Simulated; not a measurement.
# CaMn2Bi2: which magnetic order is lowest

A self-consistent run ends on one state, which hangs on the start. Several orders of CaMn2Bi2 are therefore started and their energies compared.

Program: an electronic-structure code. Level of theory: PBE; plane-wave spin-polarised DFT, collinear, default PAW files, self-consistent single point. Results are calculated unless marked as measured.

**Measured values to reproduce.**

“Putative hybridization gap in CaMn2Bi2 under applied pressure” (2019, arxiv:1907.09984) quotes from earlier work for CaMn2Bi2, hexagonal Ce2SO2-type (from earlier work, 5 K): moment (ordered Mn moment) 3.85 μB [literature value from an earlier report, quoted in the introduction alongside …].

In doubt: warnings of the run leave room for a lower electronic state (steps 2, 4), so energies may not be the lowest and differences between runs may mislead.

**1. Set-up**

Symmetry: P-3m1, No. 164, trigonal system. The conventional cell has a = 4.626 Å, b = 4.626 Å, c = 7.729 Å, α = 90.00°, β = 90.00°, γ = 120.00°. Ca has 6 Bi at 3.29 Å nearest. Nearest to Mn lie 4 Bi at 2.86 to 2.87 Å. Nearest to Bi lie 4 Mn at 2.86 to 2.87 Å and 3 Ca at 3.29 Å. Farther neighbours are not listed.

Structure file:

```cif
data_structure
_symmetry_space_group_name_H-M 'P 1'
_symmetry_Int_Tables_number 1
_cell_length_a 4.6264
_cell_length_b 4.6264
_cell_length_c 7.7288
_cell_angle_alpha 90.000
_cell_angle_beta 90.000
_cell_angle_gamma 120.000
_cell_volume 143.26
loop_
_atom_site_label
_atom_site_type_symbol
_atom_site_fract_x
_atom_site_fract_y
_atom_site_fract_z
_atom_site_occupancy
Ca1 Ca 0.00000 0.00000 0.00000 1
Mn2 Mn 0.66667 0.33333 0.62074 1
Mn3 Mn 0.33333 0.66667 0.37927 1
Bi4 Bi 0.66667 0.33333 0.24881 1
Bi5 Bi 0.33333 0.66667 0.75119 1
```

**2. Order 1, typed as ferro ++**

The first start has every moment pointing the same way.

The input, input.yaml:

```yaml
crystal:
  lattice:
    - [4.6263818529, 0.0, 0.0]
    - [-2.3131909265, 4.0065642123, 0.0]
    - [0.0, 0.0, 7.728792]
  atoms:
    - { symbol: Ca, position: [0.0, 0.0, 0.0] }
    - { symbol: Mn, position: [0.66666667, 0.33333333, 0.620735], spin: 3.5 }
    - { symbol: Mn, position: [0.33333333, 0.66666667, 0.379265], spin: 3.5 }
    - { symbol: Bi, position: [0.66666667, 0.33333333, 0.248809] }
    - { symbol: Bi, position: [0.33333333, 0.66666667, 0.751191] }
magnetization:
  spin_polarized: true
kpoints:
  mp_grid: { grid: [12, 12, 6] }
hamiltonian:
  xc: pbe
scf:
  occupations: { method: fermi_dirac, width: 0.15 }
checkpoint:
  write: ground.run
  compress: false
  write_wavefunctions: false
  write_every: 100000
```

Started as:

```
$ dft run input.yaml --threads 4 --pin off --max-ram 8192MiB --backend cpu --events-out ev --progress --plain --runs-dir out
```

Numbers of over 12 decimals in the logs are rounded to 6 here.

The program printed:

```text
band count auto-derived: 48 (N_el = 70.0; filled up to band 35; 47 by the electrons, moments and atoms)
Engine: dft, aarch64-unknown-linux-gnu
Pseudopotentials: kind: paw
Pseudopotential: Ca, paw, valence charge 10, recommended cutoff 420 eV (normal), Ca.paw
Pseudopotential: Mn, paw, valence charge 15, recommended cutoff 420 eV (normal), Mn.paw
Pseudopotential: Bi, paw, valence charge 15, recommended cutoff 420 eV (normal), Bi.paw
Functional definition: PBE
  parameter kappa = 0.804
  parameter beta = 0.066725
  exchange = pbe_x(kappa = kappa, mu = beta*pi^2/3)
  correlation = pbe_c(beta = beta)
Crystal: 5 atoms, lattice volume = 143.260 Å³
Basis set: ecut = 420 eV, 2791 PW (Γ)
Bands: 48, of which v1, the nominal top of the filled ones, is band 35 counted from 1 (34 counted from 0)
Symmetry: 12 space group operations
Space group: P-3m1 (ITA 164), of the structure as read, at distance tolerance 5.2e-5 Å
Magnetic group: BNS 164.85 (UNI 1315), of the structure as read, at distance tolerance 5.2e-5 Å
k-points: 100 of 864
Non-local potential: Ca, projectors of the file, l = 0: 3, l = 1: 2, l = 2: 2
Non-local potential: Mn, projectors of the file, l = 0: 3, l = 1: 2, l = 2: 3, l = 3: 1
Non-local potential: Bi, projectors of the file, l = 0: 2, l = 1: 2, l = 2: 2, l = 3: 2
PAW form: soft (Blöchl's): semilocal exchange-correlation on the pseudo side does not see the compensation charge
PAW one-centre angular grid: Ca, 110 points (default); XC on 64 Gauss nodes
PAW one-centre angular grid: Mn, 590 points (default); XC on 64 Gauss nodes
PAW one-centre angular grid: Bi, 590 points (default); XC on 64 Gauss nodes
Initial density: superposition of atomic densities (chi_scale 0.1, normalization cell, long waves kept (reshape's long-wave potential 0.06 eV rms))
Starting moments: Σ|m| = 7 μB on 2 of 5 sites
Initial wavefunctions: pseudopotential atomic-orbital guess
Functional: x = pbe(κ = 0.804, μ = 0.219515), c = pbe(β = 0.066725)
SCF iter   1: F=—  HF=-34408.170629 eV  |F-HF|=—  |Δ(HF+E_count)|=         —  Δρ=6.33e-2 (↑6.33e-2 ↓3.11e-2)  dr2=6.33e0  dr2_m=2.38e0  M=8.821 μB ∫|m|=8.972 μB  β_m=0.30  ethr=3.10e-3  ⟨swp⟩=10.9  Hψ=47013  notcnv=0
Mixer restart at iter 1: flushing history
preconditioner: auto → Kerker (q_TF=auto, 2.421 Å⁻¹)  [metal: Δε(μ)=0.007 eV  Ē_g=13.066 eV  σ=0.150 eV  W_gap=0.01  n_scr=34 (ndim 8)  ℏωp=21.0 eV  f_vac=0.005  D(μ)=4.14/eV (n_scr^D=34)]
spin=Collinear: Kerker preconditioning applied to the charge; magnetization (m = ρ↑ − ρ↓) channel mixes plain (no charge-response kernel on spin).
SCF iter   2: F=—  HF=-34407.737269 eV  |F-HF|=—  |Δ(HF+E_count)|=   4.33e-1  Δρ=3.73e-2 (↑3.73e-2 ↓2.22e-2)  dr2=2.59e0  dr2_m=9.49e-1  M=8.817 μB ∫|m|=8.971 μB  β_m=0.52  ethr=3.10e-3  ⟨swp⟩=2.9  Hψ=15996  notcnv=0  defer=1
SCF iter   3: F=—  HF=-34407.563155 eV  |F-HF|=—  |Δ(HF+E_count)|=   1.74e-1  Δρ=7.33e-3 (↑7.33e-3 ↓3.95e-3)  dr2=2.28e-1  dr2_m=1.65e-2  M=8.796 μB ∫|m|=8.986 μB  β_m=0.57  ethr=3.10e-3  ⟨swp⟩=4.1  Hψ=19401  notcnv=0
SCF iter   4: F=—  HF=-34407.567088 eV  |F-HF|=—  |Δ(HF+E_count)|=   3.93e-3  Δρ=2.95e-3 (↑2.95e-3 ↓2.18e-3)  dr2=4.67e-2  dr2_m=2.41e-3  M=8.817 μB ∫|m|=9.025 μB  β_m=0.77  ethr=3.26e-4  ⟨swp⟩=2.0  Hψ=15135  notcnv=0
SCF iter   5: F=—  HF=-34407.560880 eV  |F-HF|=—  |Δ(HF+E_count)|=   6.21e-3  Δρ=9.80e-4 (↑9.80e-4 ↓8.21e-4)  dr2=1.07e-2  dr2_m=8.03e-5  M=8.846 μB ∫|m|=9.062 μB  β_m=0.88  ethr=6.67e-5  ⟨swp⟩=2.0  Hψ=13301  notcnv=0
SCF iter   6: F=—  HF=-34407.561433 eV  |F-HF|=—  |Δ(HF+E_count)|=   5.54e-4  Δρ=5.58e-4 (↑4.02e-4 ↓5.58e-4)  dr2=3.77e-3  dr2_m=2.42e-5  M=8.864 μB ∫|m|=9.081 μB  β_m=0.94  ethr=1.53e-5  ⟨swp⟩=1.4  Hψ=9834  notcnv=0
SCF iter   7: F=—  HF=-34407.561737 eV  |F-HF|=—  |Δ(HF+E_count)|=   3.04e-4  Δρ=5.22e-4 (↑1.52e-4 ↓5.22e-4)  dr2=6.41e-4  dr2_m=7.04e-5  M=8.852 μB ∫|m|=9.071 μB  β_m=0.97  ethr=5.38e-6  ⟨swp⟩=2.0  Hψ=11928  notcnv=0
SCF iter   8: F=—  HF=-34407.561866 eV  |F-HF|=—  |Δ(HF+E_count)|=   1.29e-4  Δρ=1.60e-4 (↑6.80e-5 ↓1.60e-4)  dr2=9.53e-5  dr2_m=6.23e-6  M=8.849 μB ∫|m|=9.069 μB  β_m=0.99  ethr=9.16e-7  ⟨swp⟩=2.0  Hψ=11935  notcnv=0
SCF iter   9: F=—  HF=-34407.561900 eV  |F-HF|=—  |Δ(HF+E_count)|=   3.39e-5  Δρ=5.55e-5 (↑2.72e-5 ↓5.55e-5)  dr2=1.18e-5  dr2_m=5.61e-7  M=8.849 μB ∫|m|=9.068 μB  β_m=0.99  ethr=1.36e-7  ⟨swp⟩=2.0  Hψ=12543  notcnv=0
SCF iter  10: F=—  HF=-34407.561908 eV  |F-HF|=—  |Δ(HF+E_count)|=   7.75e-6  Δρ=2.21e-5 (↑2.21e-5 ↓1.45e-5)  dr2=2.55e-6  dr2_m=1.72e-7  M=8.849 μB ∫|m|=9.068 μB  β_m=1.00  ethr=1.69e-8  ⟨swp⟩=2.1  Hψ=12519  notcnv=0
SCF iter  11: F=—  HF=-34407.561909 eV  |F-HF|=—  |Δ(HF+E_count)|=   1.13e-6  Δρ=1.42e-5 (↑1.12e-5 ↓1.42e-5)  dr2=1.35e-6  dr2_m=8.68e-9  M=8.850 μB ∫|m|=9.069 μB  β_m=0.93  ethr=3.64e-9  ⟨swp⟩=2.1  Hψ=15191  notcnv=0
SCF iter  12: F=—  HF=-34407.561909 eV  |F-HF|=—  |Δ(HF+E_count)|=   1.55e-7  Δρ=2.94e-6 (↑2.94e-6 ↓2.56e-6)  dr2=1.19e-7  dr2_m=3.23e-10  M=8.849 μB ∫|m|=9.068 μB  β_m=0.96  ethr=1.93e-9  ⟨swp⟩=1.9  Hψ=11069  notcnv=0
SCF iter  13: F=-34407.561909 eV  HF=-34407.561909 eV  |F-HF|=2.17e-9  |Δ(HF+E_count)|=   5.52e-9  Δρ=8.16e-7 (↑8.16e-7 ↓7.06e-7)  dr2=1.51e-9  dr2_m=4.88e-10  M=8.849 μB ∫|m|=9.068 μB  ethr=1.43e-10  ⟨swp⟩=1.0  Hψ=21219  notcnv=0
SCF 1 converged in 13 iterations: F = -34407.561909 eV  dr2 = 1.51e-9
  greatest PAW one-centre occupation: 1.003 electrons in one spin orbital (limit 2), on the Mn atom at site 2 (counted from 0), in its partial waves of l = 1
WARN: an SCF from antiferromagnetic starting moments (0.00, -4.07, 4.07, 0.00, 0.00 Bohr magnetons, atom by atom) was not made, by what the run has read of turns of its moments that order reads lower: the deck asks for what bars it, or types moments that do (magnetization.spin_polarized, in the input reference, names some of the keys), or the run goes by scf.lower_state_search: light, the default, which as a rule tries one only behind a close that has lost an order of both signs, or on which an open d or half-filled 4f shell of a PAW file has lost a moment that was set nearer to Hund's than to what is left; [rest of the remark cut]
SCF converged after 13 iterations
Magnetization: 8.8494 μB (39.4247 up, 30.5753 down)
Absolute magnetization: 9.0721 μB (∫|ρ↑−ρ↓|, with the PAW one-centre terms)
Spin contamination: 0.2159 ħ² per cell (⟨S²⟩ above its minimum at these occupations)
Per-site moments (μB) at R_I (Å): [(0.053801, 1.357643), (4.099498, 1.177691), (4.099498, 1.177691), (-0.027906, 1.177691), (-0.027906, 1.177691)]
Free energy (F): -34407.561909 eV
Harris-Foulkes:  -34407.561909 eV  (|F-HF|=2.17e-9)
Internal energy: -34407.269860 eV  (E = F + TS)
E sigma→0 (E₀):  -34407.415884 eV
Entropy (-TS):   -0.292049 eV (-58.410 meV/atom)
Fermi energy:    9.190017 eV
--- Per-component energies (eV) ---
  E_band       = -1015.961172
  E_kinetic    = 1483.790995
  E_local      = -9388.372006  (includes V_loc(G=0)·N_el)
  E_nonlocal   = 1682.421643
  E_hartree    = 3601.211655
  E_xc         = -659.138339
  E_vxc        = -740.532867  (∫ρ·V_xc dr)
  E_paw        = -24799.563590  (= ΣΔE_a)
  E_vpaw       = -1255.691901  (= ΣTr[D̂ρ^β])
  E_aug_tail   = -0.000911  (compensation charges beyond the density's cutoff)
  E_ewald      = -6327.619307
  E_smearing   = -0.292049  (= −TS)
  E_closure    = 0.000000  (closes the sum)
  Σ components = -34407.561909   (vs F -34407.561909, Δ=0.00e0)
```

Wall time 23 s (4 threads of Arm Neoverse V2, shared host); peak memory 1.1 GiB; 88 s of CPU time.

Reading the cycles: dr2 is the Hartree energy of the density residual (eV), the measure of convergence; HF is the Harris–Foulkes estimate of the energy, which meets the free energy F at convergence.

Site moment by atom:

| atom | site moment (μB) |
| --- | --- |
| Ca1 | 0.05 |
| Mn2 | 4.10 |
| Mn3 | 4.10 |
| Bi4 | -0.03 |
| Bi5 | -0.03 |

The run ends ferromagnetic, with moments up to 4.10 μB.

**3. Run 2 (antiferro +−)**

Opposed moments come next; the k mesh has the same density, so that energies compare.

input.yaml, the sections that differ from step 2:

```yaml
crystal:
  lattice:
    - [4.6263818529, 0.0, 0.0]
    - [-2.3131909265, 4.0065642123, 0.0]
    - [0.0, 0.0, 7.728792]
  atoms:
    - { symbol: Ca, position: [0.0, 0.0, 0.0] }
    - { symbol: Mn, position: [0.66666667, 0.33333333, 0.620735], spin: 3.5 }
    - { symbol: Mn, position: [0.33333333, 0.66666667, 0.379265], spin: -3.5 }
    - { symbol: Bi, position: [0.66666667, 0.33333333, 0.248809] }
    - { symbol: Bi, position: [0.33333333, 0.66666667, 0.751191] }
output:
  write_density: true
  write_potential: true
  elf: true
  volumetric_format: npy
# magnetization, kpoints, hamiltonian, scf, checkpoint: as in step 2
```

The program printed:

```text
[...]
Crystal: 5 atoms, lattice volume = 143.260 Å³
Basis set: ecut = 420 eV, 2791 PW (Γ)
Bands: 48, of which v1, the nominal top of the filled ones, is band 35 counted from 1 (34 counted from 0)
Symmetry: 6 space group operations
[...]
k-points: 100 of 864 (time reversal used)
[...]
Starting moments: Σ|m| = 7 μB on 2 of 5 sites
Starting magnetic order: antiferromagnet; an inversion exchanges its spin sublattices: spin-degenerate at every k-point
[...]
SCF iter   1: F=—  HF=-34408.347959 eV  |F-HF|=—  |Δ(HF+E_count)|=         —  Δρ=4.82e-2 (↑4.82e-2 ↓4.82e-2)  dr2=5.61e0  dr2_m=2.22e0  M=-0.001 μB ∫|m|=8.844 μB  β_m=0.30  ethr=3.10e-3  ⟨swp⟩=11.0  Hψ=47773  notcnv=0
[...]
SCF iter  14: F=-34407.960856 eV  HF=-34407.960856 eV  |F-HF|=7.47e-9  |Δ(HF+E_count)|=   3.44e-8  Δρ=1.36e-6 (↑1.30e-6 ↓1.36e-6)  dr2=1.77e-8  dr2_m=1.24e-10  M=0.000 μB ∫|m|=8.982 μB  ethr=9.19e-11  ⟨swp⟩=1.3  Hψ=23392  notcnv=0
SCF 1 converged in 14 iterations: F = -34407.960856 eV  dr2 = 1.77e-8
[...]
SCF converged after 14 iterations
Magnetization: 0.0000 μB (35.0000 up, 35.0000 down)
Absolute magnetization: 8.9858 μB (∫|ρ↑−ρ↓|, with the PAW one-centre terms)
[...]
Per-site moments (μB) at R_I (Å): [(-5.1234997981198424e-8, 1.357643), (4.085375, 1.177691), (-4.085374, 1.177691), (0.00717271, 1.177691), (-0.00717298, 1.177691)]
Free energy (F): -34407.960856 eV
[...]
Internal energy: -34407.850279 eV  (E = F + TS)
E sigma→0 (E₀):  -34407.905567 eV
Entropy (-TS):   -0.110576 eV (-22.115 meV/atom)
Fermi energy:    9.226646 eV
[...]
--- Band table (eV; the first three rows and the last of 200) ---
  k-point 0 ↑: bands = [... 31 lower, 7.8013, 8.7968, 9.3932, 9.3932, 9.9576, 10.0165, 10.0165, 10.6193, ... 9 higher]
  k-point 1 ↑: bands = [... 31 lower, 7.8301, 8.4034, 9.3399, 9.3399, 10.0482, 10.0482, 10.0717, 10.7921, ... 9 higher]
  k-point 2 ↑: bands = [... 31 lower, 7.8918, 7.8918, 9.2355, 9.2355, 10.1141, 10.1141, 10.2304, 10.8990, ... 9 higher]
  k-point 99 ↓: bands = [... 31 lower, 6.6569, 6.9967, 7.9395, 7.9918, 9.7740, 9.7944, 10.1154, 10.2944, ... 9 higher]
```

Run time: 51 s. Hardware: 4 threads; peak memory 1.2 GiB; 3.4 min of CPU time.

Site moment by atom:

| atom | site moment (μB) |
| --- | --- |
| Ca1 | 0.00 |
| Mn2 | 4.09 |
| Mn3 | -4.09 |
| Bi4 | 0.01 |
| Bi5 | -0.01 |

The run ends antiferromagnetic, with moments up to 4.09 μB, 79.8 meV an atom below the first run in free energy.

Spin density in the ac plane at fractional y = 0.333, with atoms of Mn and Bi within 0.2 Å of it.

Ten even steps from '_' (0.0 e/Å³) to '@' (6.8 e/Å³), each cell a mean:
```
____________________________
____________________________
____________________________
____________________________
____________________________
____________________________
__________________....______
________________--**==..____
______________..++@@**..____
________________::++--..____
__________________..________
____________________________
____________________________
____________________________
____________________________
____________________________
____________________________
____________________________
____________________________
____________________________
____________________________
____________________________
____________________________
```
Columns run along a (4.6 Å), rows up along c (7.7 Å). Atoms in or near the plane, at fractional coordinates: Mn at (0.67, 0.62), Bi at (0.67, 0.25).

Valence density in the ac plane at fractional y = 0.333, with atoms of Mn and Bi within 0.2 Å of it. It is the smooth field of the valence electrons, not physical close to the nuclei.

Ten steps, logarithmic in the rise over the least value, from '_' (0 e/Å³) to '@' (24 e/Å³), each cell a mean:
```
____________________________
____________________________
____________________________
____..______________________
__......____________________
..........____....::....____
__........__..::==++==::..__
____________..==##@@%%++::__
____________..++%%@@@@**::__
____________..==##%%##==..__
______________::--++==::..__
______________....::....____
______________..........____
____________......::::....__
____________..::--====::....
__________..::==++****==::..
__________..::++**####++--..
__________..::++**####++--..
__________..::==++****==::..
____________..::--==--::..__
______________..........____
____________________________
____________________________
```
Columns run along a (4.6 Å), rows up along c (7.7 Å). Atoms in or near the plane, at fractional coordinates: Mn at (0.67, 0.62), Bi at (0.67, 0.25).

ELF in the ac plane at fractional y = 0.333, with atoms of Mn and Bi within 0.2 Å of it. It is the smooth field of the valence electrons, not physical close to the nuclei.

Values, 23 rows by 14 columns, each cell a mean:
```
0.06 0.06 0.06 0.05 0.06 0.07 0.09 0.12 0.13 0.14 0.14 0.12 0.10 0.08
0.17 0.16 0.15 0.16 0.16 0.16 0.14 0.11 0.10 0.09 0.09 0.11 0.13 0.16
0.38 0.39 0.39 0.39 0.38 0.33 0.25 0.17 0.13 0.11 0.12 0.16 0.22 0.31
0.52 0.55 0.55 0.55 0.53 0.46 0.36 0.24 0.18 0.16 0.17 0.23 0.32 0.43
0.53 0.54 0.53 0.54 0.54 0.49 0.38 0.24 0.17 0.15 0.16 0.22 0.34 0.46
0.51 0.51 0.49 0.50 0.51 0.47 0.32 0.18 0.17 0.19 0.17 0.17 0.28 0.44
0.48 0.48 0.47 0.48 0.48 0.40 0.22 0.19 0.36 0.48 0.41 0.22 0.19 0.35
0.41 0.44 0.44 0.44 0.43 0.31 0.17 0.35 0.65 0.79 0.71 0.41 0.19 0.25
0.34 0.39 0.39 0.39 0.35 0.24 0.16 0.42 0.74 0.88 0.80 0.49 0.20 0.20
0.28 0.31 0.31 0.31 0.29 0.22 0.15 0.33 0.62 0.76 0.68 0.40 0.18 0.19
0.25 0.24 0.23 0.23 0.25 0.23 0.17 0.18 0.30 0.39 0.33 0.20 0.16 0.22
0.24 0.19 0.18 0.19 0.23 0.27 0.27 0.22 0.20 0.20 0.20 0.21 0.26 0.28
0.24 0.17 0.15 0.16 0.22 0.31 0.39 0.41 0.39 0.38 0.39 0.41 0.40 0.34
0.26 0.18 0.15 0.16 0.24 0.37 0.47 0.47 0.44 0.43 0.43 0.46 0.48 0.41
0.33 0.20 0.16 0.18 0.30 0.43 0.46 0.42 0.40 0.38 0.39 0.41 0.45 0.46
0.40 0.25 0.18 0.22 0.37 0.47 0.44 0.40 0.27 0.19 0.24 0.38 0.43 0.48
0.46 0.31 0.22 0.28 0.43 0.49 0.44 0.34 0.12 0.14 0.10 0.29 0.42 0.48
0.49 0.34 0.24 0.30 0.46 0.51 0.45 0.35 0.13 0.13 0.10 0.30 0.43 0.50
0.48 0.30 0.20 0.26 0.45 0.54 0.48 0.42 0.28 0.19 0.25 0.40 0.46 0.53
0.39 0.19 0.11 0.15 0.35 0.52 0.54 0.47 0.45 0.43 0.44 0.47 0.52 0.55
0.19 0.07 0.04 0.05 0.16 0.37 0.54 0.55 0.51 0.50 0.51 0.54 0.55 0.44
0.07 0.03 0.03 0.03 0.06 0.18 0.37 0.50 0.53 0.53 0.53 0.50 0.41 0.23
0.04 0.04 0.04 0.03 0.04 0.07 0.17 0.28 0.34 0.37 0.36 0.30 0.20 0.09
```
Columns run along a (4.6 Å), rows up along c (7.7 Å). Atoms in or near the plane, at fractional coordinates: Mn at (0.67, 0.62), Bi at (0.67, 0.25).

**4. Order 3, typed as antiferro q=(0,0,1/2) +−+−**

Wavevectors q are in fractions of the reciprocal vectors of the first cell as typed.

The cell is doubled to 10 atoms to hold this order.

The input, input.yaml:

```yaml
crystal:
  lattice:
    - [4.6263818529, 0.0, 0.0]
    - [-2.3131909265, 4.0065642123, 0.0]
    - [0.0, 0.0, 15.457584]
  atoms:
    - { symbol: Ca, position: [0.0, 0.0, 0.0] }
    - { symbol: Ca, position: [0.0, 0.0, 0.5] }
    - { symbol: Mn, position: [0.66666667, 0.33333333, 0.3103675], spin: 3.5 }
    - { symbol: Mn, position: [0.66666667, 0.33333333, 0.8103675], spin: -3.5 }
    - { symbol: Mn, position: [0.33333333, 0.66666667, 0.1896325], spin: 3.5 }
    - { symbol: Mn, position: [0.33333333, 0.66666667, 0.6896325], spin: -3.5 }
    - { symbol: Bi, position: [0.66666667, 0.33333333, 0.1244045] }
    - { symbol: Bi, position: [0.66666667, 0.33333333, 0.6244045] }
    - { symbol: Bi, position: [0.33333333, 0.66666667, 0.3755955] }
    - { symbol: Bi, position: [0.33333333, 0.66666667, 0.8755955] }
magnetization:
  spin_polarized: true
kpoints:
  mp_grid: { grid: [12, 12, 3] }
hamiltonian:
  xc: pbe
scf:
  occupations: { method: fermi_dirac, width: 0.15 }
checkpoint:
  write: ground.run
  compress: false
  write_wavefunctions: false
  write_every: 100000
```

The program printed:

```text
[...]
Crystal: 10 atoms, lattice volume = 286.520 Å³
Basis set: ecut = 420 eV, 5613 PW (Γ)
Bands: 95, of which v1, the nominal top of the filled ones, is band 70 counted from 1 (69 counted from 0)
Symmetry: 12 space group operations
[...]
k-points: 50 of 432
[...]
Starting moments: Σ|m| = 14 μB on 4 of 10 sites
[...]
Free energy (F): -68815.167161 eV
[...]
Internal energy: -68814.618938 eV  (E = F + TS)
E sigma→0 (E₀):  -68814.893050 eV
Entropy (-TS):   -0.548223 eV (-54.822 meV/atom)
Fermi energy:    9.185712 eV
[...]
[key lines of the parts left out:]
SCF converged after 13 iterations
Magnetization: 0.0000 μB (70.0000 up, 70.0000 down)
```

Run time: 37 s. Hardware: 4 threads; peak memory 2 GiB.

Site moment by atom:

| atom | site moment (μB) |
| --- | --- |
| Ca1 | 0.00 |
| Ca2 | 0.00 |
| Mn3 | 4.09 |
| Mn4 | -4.09 |
| Mn5 | 4.09 |
| Mn6 | -4.09 |
| Bi7 | -0.03 |
| Bi8 | 0.03 |
| Bi9 | -0.03 |
| Bi10 | 0.03 |

The run ends antiferromagnetic, with moments up to 4.09 μB, 4.33 meV an atom below the first run in free energy.

(Part 1 of 2 ends here.)

[Logs and program files are shortened in this print: banners, set-up blocks, solver, clock and traceback lines can be left out without a mark of their own.]

[Logs are printed without paths, hosts, clocks, repeated set-up lines and the standing remarks that a program may print on its own settings, such as how far it seeks lower states.]

[Hosts, paths, dates, database ids (printed as entryN), source tags and the programs' standing remarks are cut or masked in the printed files.]

[Where a cell is said to come from a database of computed structures, the database is the Materials Project.]
